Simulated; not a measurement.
# Effective band structure of YAl2 after a short run at 150 K, part 3 of 3

How much of the parent's band structure survives atomic motion in YAl2 after a short run at 150 K?

DFT, LDA, plane-wave PAW, default files, scalar-relativistic.

So far. Step 2 (Dynamics at 150 K): Mean square displacement at the end: Y 0.0047 Å², Al 0.0061 Å².

## 3. Unfolding onto the small cell (continued)

The intensity has structure finer than the step of the table below, so its rows give means over 1 eV, whole bins alone (the curve runs from -24.2 to 1.38 eV). Peaks (eV: height): Y L-beta2 -0.7: 99.9; Al K-beta -3.8: 54.9, -1.7: 99.9; Al L2,3 -7.7: 68.4, -6.5: 49.7, -3.7: 99.7, -0.7: 34.7.

Shapes are the site's partial DOS without matrix elements, which overweights lines from ligand s bands. Table of intensity by emission energy less the core level's binding energy, zero at the Fermi level; means over each step; values in % of the unpolarised maximum:

```
emission energy less the core level's binding energy (eV)  Y L-beta2  Al K-beta  Al L2,3
                                                      -23       1.35       2.61    0.573
                                                      -22       1.71       3.99    0.976
                                                      -21       1.08       1.10    0.172
                                                      -20      0.717      0.456   0.0837
                                                      -19      0.617      0.312   0.0708
                                                      -18      0.615      0.273   0.0730
                                                      -17      0.659      0.273   0.0824
                                                      -16      0.736      0.296   0.0983
                                                      -15      0.848      0.338    0.123
                                                      -14       1.00      0.405    0.160
                                                      -13       1.22      0.509    0.222
                                                      -12       1.53      0.676    0.336
                                                      -11       2.03      0.982    0.587
                                                      -10       2.92       1.72     1.51
                                                       -9       4.91       5.35     16.3
                                                       -8       9.20       17.8     54.2
                                                       -7       14.4       25.4     41.1
                                                       -6       17.4       25.0     27.9
                                                       -5       23.8       32.0     24.4
                                                       -4       39.7       52.2     70.2
                                                       -3       52.6       52.8     28.7
                                                       -2       77.6       92.6     17.6
                                                       -1       97.1       76.5     22.3
                                                        0       74.1       38.1     7.45
```

The broadened DOS, unweighted empty DOS by E, zero at the Fermi level; read off at these points:

```
E (eV)  broadened DOS, unweighted empty DOS (states/eV/cell)
 -0.93                                                1.3e-4
 -0.82                                                9.2e-4
 -0.72                                               0.00542
 -0.62                                                0.0260
 -0.53                                                 0.101
 -0.42                                                 0.322
 -0.33                                                 0.837
 -0.23                                                  1.79
 -0.12                                                  3.18
 -0.03                                                  4.76
  0.07                                                  6.14
  0.17                                                  7.07
  0.28                                                  7.66
  0.38                                                  8.18
  0.47                                                  8.85
  0.57                                                  9.68
  0.68                                                  10.6
  0.78                                                  11.6
  0.88                                                  12.7
  0.97                                                  13.6
  1.07                                                  14.3
  1.18                                                  14.9
  1.27                                                  15.5
  1.38                                                  15.9
  1.48                                                  16.1
  1.57                                                  16.3
  1.68                                                  16.7
  1.77                                                  17.2
  1.88                                                  17.7
  1.98                                                  17.8
```

Recipe: projected DOS times atomic cross section and asymmetry factor (unpolarised light, 60° from the beam), occupied states only, Fermi edge at 77 K, a Lorentzian width of 0.2 eV growing by 0.03 eV per eV of binding energy, and a resolution of 0.1 eV. Curves are cut 10 eV under the photon energy, above any shell that the free atom's threshold puts out of reach, or at the lower edge of the window: 11.2 eV at 21.2 eV, 24.2 eV at 40.8 eV, 24.2 eV at 60 eV, 24.2 eV at 1486.7 eV and 24.2 eV at 9251.7 eV. A star in tables and legends marks shells that hold the states left over by the projection (0.5 % of the filled ones), a stand-in for orbitals that the files don't project on. Matrix elements of the solid and inelastic losses aren't modelled, nor non-dipole terms, which matter above 3 keV.

How the area divides among the shells (%):

```
shell  21.2 eV  40.8 eV  60 eV  1486.7 eV  9251.7 eV
Al 3s      2.7      3.9   11.6        4.4        4.3
Al 3p      2.8      6.6   23.3        1.3        0.2
 Y 5s      0.1      0.2    0.7        0.6        1.8
 Y 4p      0.0     73.6   58.4       87.0       92.4
 Y 4d     94.1     15.6    6.0        6.6        1.1
```

States with weight above 0.08 nearest the zero at Γ of the zone, within the window kept, -9.0 to 2.9 eV (levels that the program groups as degenerate share a row):

```
E (eV)  weight, total
 -2.30           0.99
 -2.27           0.98
 -2.27           0.99
 -1.97           0.99
 -1.96           0.99
  0.57           0.80
  0.78           0.09
  2.54           0.98
  2.54           0.98
  2.56           0.98
```

States with weight above 0.08 nearest the zero at U of the zone, within the window kept, -9.0 to 2.9 eV (levels that the program groups as degenerate share a row):

```
E (eV)  weight, total
 -1.58           0.94
 -0.82           0.95
 -0.62           0.97
 -0.01           0.95
  0.82           0.97
  0.90           0.91
  1.27           0.93
  1.64           0.84
  2.33           0.60
  2.46           0.10
```

At the Fermi level the DOS is 17.34 states/eV a cell, and on the broadened curves Y 4d holds 58 % of the total there.

## 4. The host crystal

System of this step: YAl2. It takes space group Fd-3m (No. 227, cubic). Conventional cell: a = 7.849 Å, b = 7.849 Å, c = 7.849 Å, α = 90.00°, β = 90.00°, γ = 90.00°. Nearest to Y lie 12 Al at 3.25 Å and 4 Y at 3.40 Å. Al has 6 Al at 2.77 Å and 6 Y at 3.25 Å nearest. Farther neighbours are not listed.

The perfect host is the reference for the supercell.

The input, input.yaml:

```yaml
crystal:
  lattice:
    - [0.0, 3.9244367451, 3.9244367451]
    - [3.9244367451, 0.0, 3.9244367451]
    - [3.9244367451, 3.9244367451, 0.0]
  atoms:
    - { symbol: "Y", position: [0.0, 0.0, 0.0] }
    - { symbol: "Y", position: [0.25, 0.25, 0.25] }
    - { symbol: Al, position: [0.625, 0.625, 0.625] }
    - { symbol: Al, position: [0.125, 0.625, 0.625] }
    - { symbol: Al, position: [0.625, 0.625, 0.125] }
    - { symbol: Al, position: [0.625, 0.125, 0.625] }
kpoints:
  mp_grid: { grid: [10, 10, 10] }
  band_path:
    path:
      - [[0.0, 0.0, 0.0], [0.5, 0.0, 0.5], [0.625, 0.25, 0.625]]
      - [[0.375, 0.375, 0.75], [0.0, 0.0, 0.0], [0.5, 0.5, 0.5], [0.5, 0.25, 0.75], [0.5, 0.0, 0.5]]
    npoints: 11
scf:
  occupations: { method: fermi_dirac, width: 0.05 }
  n_extra_bands: 12
hamiltonian:
  xc: lda
  pseudopotentials: { kind: paw }
output:
  forces: true
  stress: true
  dos:
    projected: true
    de: 0.05
    e_range: [-30, 12]
    nscf_kmesh: { grid: [12, 12, 12] }
  fatbands: true
```

Run with:

```bash
$ dft run input.yaml --threads 4 --pin off --max-ram 10240MiB --backend cpu --events-out ev --progress --plain --runs-dir out
```

Numbers of over 12 decimals in the logs are rounded to 6 here.

Log:

```text
[...]
Crystal: 6 atoms, lattice volume = 120.882 Å³
Basis set: ecut = 420 eV, 2421 PW (Γ)
Bands: 29, of which v1, the nominal top of the filled ones, is band 17 counted from 1 (16 counted from 0)
Symmetry: 48 space group operations
[...]
k-points: 47 of 1000
[...]
SCF iter   1: F=—  HF=-9545.962386 eV  |F-HF|=—  |Δ(HF+E_count)|=         —  Δρ=4.72e-3  dr2=1.74e-2  ethr=1.77e-3  ⟨swp⟩=5.7  Hψ=6730  notcnv=0  defer=37
[...]
SCF iter   6: F=-9545.958595 eV  HF=-9545.958595 eV  |F-HF|=1.11e-9  |Δ(HF+E_count)|=   2.97e-8  Δρ=1.48e-6  dr2=2.77e-9  ethr=2.94e-10  ⟨swp⟩=9.1  Hψ=5701  notcnv=0
SCF 1 converged in 6 iterations: F = -9545.958595 eV  dr2 = 2.77e-9
[...]
SCF converged after 6 iterations
Free energy (F): -9545.958595 eV
[...]
Internal energy: -9545.924928 eV  (E = F + TS)
E sigma→0 (E₀):  -9545.941761 eV
Entropy (-TS):   -0.033667 eV (-5.611 meV/atom)
Fermi energy:    9.100790 eV
[...]
--- Stress (GPa, compression-positive) ---
       -3.497809      -0.000000       0.000000
       -0.000000      -3.497809       0.000000
        0.000000       0.000000      -3.497809
  P = ⅓ Tr σ = -3.4978 GPa (-34.978 kbar)
--- Band table (eV; the first three rows and the last of 47) ---
  k-point 0: bands = [... 13 lower, 6.8004, 6.8004, 6.8004, 7.1218, 7.1218, 9.7139, 11.6404, 11.6404, ... 8 higher]
  k-point 1: bands = [... 13 lower, 6.9067, 6.9067, 7.2628, 7.3991, 7.3991, 10.0153, 11.4300, 11.6352, ... 8 higher]
  k-point 2: bands = [... 13 lower, 7.0534, 7.0534, 7.9297, 7.9297, 8.1247, 10.5217, 11.0070, 11.6491, ... 8 higher]
  k-point 46: bands = [... 13 lower, 7.1689, 8.1196, 8.1196, 9.5060, 9.5060, 10.2525, 10.2525, 11.3771, ... 8 higher]
```

It took 5.4 s on 4 threads of Intel Xeon at 2.60GHz (Ice Lake), shared host; peak memory 0.54 GiB; 20 s of CPU time.

Numbers from this step:

| Property | Result |
| --- | --- |
| free energy | -9545.9586 eV |
| energy at zero smearing | -9545.9418 eV |
| smearing term TS | 0.03367 eV |
| Fermi energy | 9.101 eV |
| symmetry operations | 48 |
| pressure | -3.498 GPa |
| DOS at the Fermi level | 3.953 states/eV/cell |

The electronic bands at the labelled points (eV, zero at the Fermi level; # counts the bands kept):

```
          point     #6     #7     #8     #9    #10   #11   #12   #13
              Γ  -2.29  -2.29  -2.29  -1.97  -1.97  0.62  2.55  2.55
0.45 of the way  -2.35  -1.54  -0.95  -0.95  -0.60  1.96  2.20  2.20
              X  -3.23   0.09   0.09   0.74   0.74  0.85  0.85  1.10
0.45 of the way  -2.61  -0.23   0.06   0.19   0.74  0.86  0.91  1.50
              U  -1.59  -0.81  -0.63  -0.02   0.83  0.93  1.26  1.65
      jump to K  -1.59  -0.81  -0.63  -0.02   0.83  0.93  1.26  1.65
0.45 of the way  -1.88  -1.68  -1.09  -0.49   0.07  1.40  1.73  1.98
              Γ  -2.29  -2.29  -2.29  -1.97  -1.97  0.62  2.55  2.55
0.45 of the way  -1.99  -1.99  -1.01  -1.01  -0.72  1.38  1.99  2.57
              L  -1.61  -1.61  -0.26  -0.10  -0.10  1.91  1.91  2.13
0.45 of the way  -1.95  -1.34  -0.65  -0.10   0.54  1.14  1.68  1.84
              W  -1.70  -1.19  -1.19   0.41   0.41  1.22  1.22  2.29
0.55 of the way  -2.58  -0.36  -0.36   0.47   0.47  0.93  0.93  1.92
              X  -3.23   0.09   0.09   0.74   0.74  0.85  0.85  1.10
```

Of the projections kept (Y s, Y d, Al s, Al p, not projected), the largest for each band there; the rest of the weight can lie on other orbitals:

```
point         #6         #7         #8        #9       #10       #11       #12        #13
    Γ  Al p 0.71  Al p 0.71  Al p 0.71  Y d 0.57  Y d 0.57  Y s 0.59  Y d 0.45   Y d 0.45
    X  Al p 0.64   Y d 0.59   Y d 0.59  Y d 0.95  Y d 0.95  Y d 0.55  Y d 0.55  Al p 0.56
    U  Al p 0.60  Al p 0.53  Al p 0.54  Y d 0.51  Y d 0.91  Y d 0.38  Y d 0.85   Y d 0.79
    K  Al p 0.60  Al p 0.53  Al p 0.54  Y d 0.51  Y d 0.91  Y d 0.38  Y d 0.85   Y d 0.79
    Γ  Al p 0.71  Al p 0.71  Al p 0.71  Y d 0.57  Y d 0.57  Y s 0.59  Y d 0.45   Y d 0.45
    L  Al p 0.77  Al p 0.77   Y d 0.68  Y d 0.61  Y d 0.61  Y d 0.54  Y d 0.54  Al p 0.50
```

Simulated valence spectra by photon energy, shown to 13 eV, since a deeper line would dwarf them at some energies; the 100 % can be that line's tail at the edge; this run's widths, added to any smearing of the DOS itself: Gaussian 0.6 eV, Lorentzian 0.05 eV plus 0.05 an eV of depth. Table of intensity by binding energy, zero at the Fermi level; values in % of the maximum within 13 eV:

```
binding energy (eV)  21.2 eV  150 eV  250 eV  1486.7 eV  8047.8 eV
               -1.0     1.17    1.61    1.58       2.35       3.36
               -0.5     7.31    7.18    7.37       8.10       6.86
                0.0     66.3    60.6    62.9       62.9       39.3
                0.5     99.5    99.1    99.6       99.6       69.0
                1.0     75.4    85.1    81.7       80.4       59.8
                1.5     70.9    89.5    82.2       76.3       55.3
                2.0     55.5    81.2    71.2       65.4       56.8
                2.5     33.9    59.5    50.1       48.1       55.1
                3.0     22.3    39.7    34.1       37.1       48.2
                3.5     31.4    55.7    48.9       59.2       78.9
                4.0     30.6    63.9    54.0       65.4       95.4
                4.5     16.1    43.1    34.6       41.9       72.1
                5.0     8.34    24.5    19.5       24.1       43.0
                5.5     6.13    16.5    13.4       17.0       27.1
                6.0     8.59    23.1    18.8       23.8       37.2
                6.5     11.5    31.8    25.8       32.8       52.1
                7.0     8.97    26.9    21.8       29.4       48.6
                7.5     7.77    29.6    23.7       34.7       62.9
                8.0     5.62    27.3    21.6       34.1       68.7
                8.5     2.77    16.8    13.4       23.4       52.0
                9.0     1.22    8.18    6.70       13.1       30.2
                9.5    0.564    3.50    3.07       6.95       15.3
               10.0    0.346    2.13    2.02       5.32       11.4
               10.5    0.251    1.70    1.71       5.02       10.7
               11.0    0.196    1.53    1.61       5.08       10.8
               11.5        -    1.46    1.59       5.31       11.4
               12.0        -    1.46    1.63       5.67       12.2
               12.5        -    1.50    1.71       6.14       13.2
```

Maxima picked by a test of local sharpness, so broad peaks and shoulders can be missing; peaks within 0.45 eV of a curve's cut are left out. Valence peaks, by row:

```
photon energy (eV)  binding energy (eV)  height (% of the maximum within 13 eV)  main shell  its share (%)
              21.2                 6.55                                    11.5        Y 4d          85.73
              21.2                 3.75                                   36.06        Y 4d          91.43
              21.2                 1.55                                   71.45        Y 4d          96.47
              21.2                 0.45                                     100        Y 4d          97.97
               150                 22.2                                   272.3        Y 4p          98.94
               150                  7.7                                   30.63       Al 3s          56.59
               150                 6.55                                   31.99       Al 3s          39.71
               150                  3.8                                   68.74       Al 3s           35.6
               150                 1.65                                   92.29        Y 4d          47.92
               150                  0.6                                     100        Y 4d          62.03
               250                 22.2                                   337.1        Y 4p           99.3
               250                 7.65                                   24.39       Al 3s          55.56
               250                 6.55                                   25.93       Al 3s          38.71
               250                  3.8                                   59.26        Y 4d          43.05
               250                  1.6                                   83.78        Y 4d          64.28
               250                 0.55                                     100        Y 4d          75.84
              1487                 22.2                                    1356        Y 4p          99.84
              1487                 7.75                                   36.69       Al 3s          69.68
              1487                 6.55                                   33.13       Al 3s          56.28
              1487                  3.8                                   71.93       Al 3s          49.94
              1487                  1.6                                   77.29        Y 4d          71.74
              1487                 0.55                                     100        Y 4d           78.1
              8048                 22.2                                    2943        Y 4p           99.9
              8048                 7.85                                   70.49       Al 3s           71.1
              8048                  6.6                                   52.74       Al 3s          70.22
              8048                 3.85                                     100       Al 3s           70.6
              8048                 1.75                                   57.92        Y 4d          35.58
              8048                 0.65                                   70.95        Y 4d          41.62
```

The spectra weight each projected shell by its atomic cross section (Dirac–Hartree–Slater) and angular factor, for unpolarised light with the analyser at 60° from the beam. Broadening, on top of any smearing of the DOS itself: a Gaussian of 0.6 eV and a Lorentzian of 0.05 eV plus 0.05 times the binding energy (full widths), Fermi edge at 300 K. Curves are cut 10 eV under the photon energy, above any shell that the free atom's threshold puts out of reach, or at the lower edge of the window: 11.2 eV at 21.2 eV, 23.9 eV at 150 eV, 23.9 eV at 250 eV, 23.9 eV at 1486.7 eV and 23.9 eV at 8047.8 eV. Dipole terms alone, which is rough above 3 keV; no background, satellites or final-state effects.

How the area divides among the shells (%):

```
shell  21.2 eV  150 eV  250 eV  1486.7 eV  8047.8 eV
 Y 5s      0.1     0.7     0.5        0.6        1.6
 Y 4p      0.0    55.6    63.7       86.9       92.4
 Y 4d     94.1    17.4    19.3        6.7        1.3
Al 3s      2.7     9.7     7.1        4.4        4.3
Al 3p      2.8    16.5     9.2        1.3        0.2
```

At this lattice the functional leaves a pressure of -3.5 GPa, which narrows the bands against the functional's own equilibrium. At the Fermi level the DOS is 3.95 states/eV a cell, and on the broadened curves Y 4d holds 58 % of the total there.

## 5. Outcome

| Item | Value |
| --- | --- |
| least gap of the main run, on its meshes and path | under 0.05 eV or none |
| weight of the stored levels near the edges (6 eV each way at most) held by levels of under half a state | 29 %, in 19.9 levels a point |
| strongest listed peak within 13 eV of the zero, at 1486.7 eV | 0.8 eV binding, mostly Y 4d |
| strongest listed peak within 13 eV of the zero, at 21.2 eV | 0.1 eV binding, mostly Y 4d |
| Y 4d centre of the filled part | -2.21 eV (2.3 states an atom) |

**Reading.** In YAl2 after a short run at 150 K, 53 % of the unfolded weight of the stored levels near the edges (6 eV each way at most) lies in levels of weight 0.8 or more, which follow one band of the small cell, and 29 % in levels under 0.5 (counting the strongest levels, 40 or so a point); close or degenerate levels can share a band's weight without a visible splitting, and the cell has no clear gap on its mesh. At 21.2 eV the valence spectrum has its highest listed peaks within 10.8 eV at 0.1 eV (Y 4d), 0.8 eV (Y 4d), 1.6 eV (Y 4d) and 3.7 eV (Y 4d). At 1486.7 eV the valence spectrum has its highest listed peaks within 13 eV at 0.1 eV (Y 4d), 0.4 eV (Y 4d), 0.8 eV (Y 4d), 1.6 eV (Y 4d) and 3.7 eV (Al 3s), and the deeper Y 4p line at 22.2 eV is higher still (without the spin–orbit splitting that a measurement shows). The shell named is the one with most of the intensity, cross sections included, not always the one with most states there. The structure comes from a computed Materials Project entry, not from a measurement. Point labels of the unfolded spectra are those of the small cell's ideal zone; band tables of other cells use their own zones, and a strained cell shifts the points a little. One cell of 24 atoms and one direction of each star were sampled; over many such cells the split levels would merge into broadened bands.

[Logs are printed without paths, hosts, clocks, repeated set-up lines and the standing remarks that a program may print on its own settings, such as how far it seeks lower states.]

[Hosts, paths, dates, database ids (printed as entryN), source tags and the programs' standing remarks are cut or masked in the printed files.]

[Maps of the electrostatic potential energy from the program leave out the sawtooth potential of an applied field or a dipole correction, so their vacuum need not be flat; work functions include it.]
